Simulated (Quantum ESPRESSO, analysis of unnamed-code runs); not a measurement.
Entries from a set of simulations; values are calculated unless marked as measured.

## ZnS (F-43m):H_S (+1), modes by finite differences (Quantum ESPRESSO)

The cell holds 54 atoms: 27 Zn, 26 S and 1 H. Its edges and angles: a = 11.539 Å, b = 11.539 Å, c = 11.539 Å, α = 60.0°, β = 60.0°, γ = 60.0°. It derives from ZnS. Nearest the centre at fractional (0.250, 0.583, 0.583): H10 at 0.67 Å, Zn17 at 2.17 Å, Zn29 at 2.19 Å, Zn35 at 2.82 Å, Zn33 at 2.82 Å, S52 at 3.71 Å, S22 at 3.74 Å, S48 at 3.82 Å. The cell carries charge +1.

| Property | Result |
| --- | --- |
| method | Quantum ESPRESSO plane-wave DFT, PBE, GBRV 1.5 PBE potentials; relaxation of all atoms of a defect supercell at fixed charge in a uniform background (and 2 further levels or steps) |
| program | Quantum ESPRESSO 7.5 and analysis of the unnamed code runs 0.2.0 |
| settings of one run | cutoff 612.256 eV, 356 bands, valence Zn: 20.0, H: 1.0, S: 6.0 e, potential kinds Zn: us, H: us, S: us |
| cost | 31 runs, 2.4 h in all on 4 MPI ranks of Arm Neoverse V1, shared host (the runs of this entry) |
| notes | The cell carries charge +1 in a uniform background. Limits: harmonic modes at zero temperature, one cell at the zone centre, and PBE’s own bond lengths, which move frequencies by a few per cent; hydrogen in a bridge or a short hydrogen bond is strongly anharmonic, and modes on the outer displaced atoms depend on the cut. |
| atoms displaced | 5 |
| highest modes | 972, 719, 591, 204 (2 modes) cm⁻¹ |
| highest mode lies on | H10, share 1.00 |

The highest mode lies at 972 cm⁻¹, with a share of 1.00 on H10. In the relaxed cell the nearest neighbours of H10 are Zn17 at 1.84 Å, Zn29 at 1.84 Å and Zn33 at 3.25 Å.

[Hosts, paths, dates, database ids (printed as entryN), source tags and the programs' standing remarks are cut or masked in the printed files.]
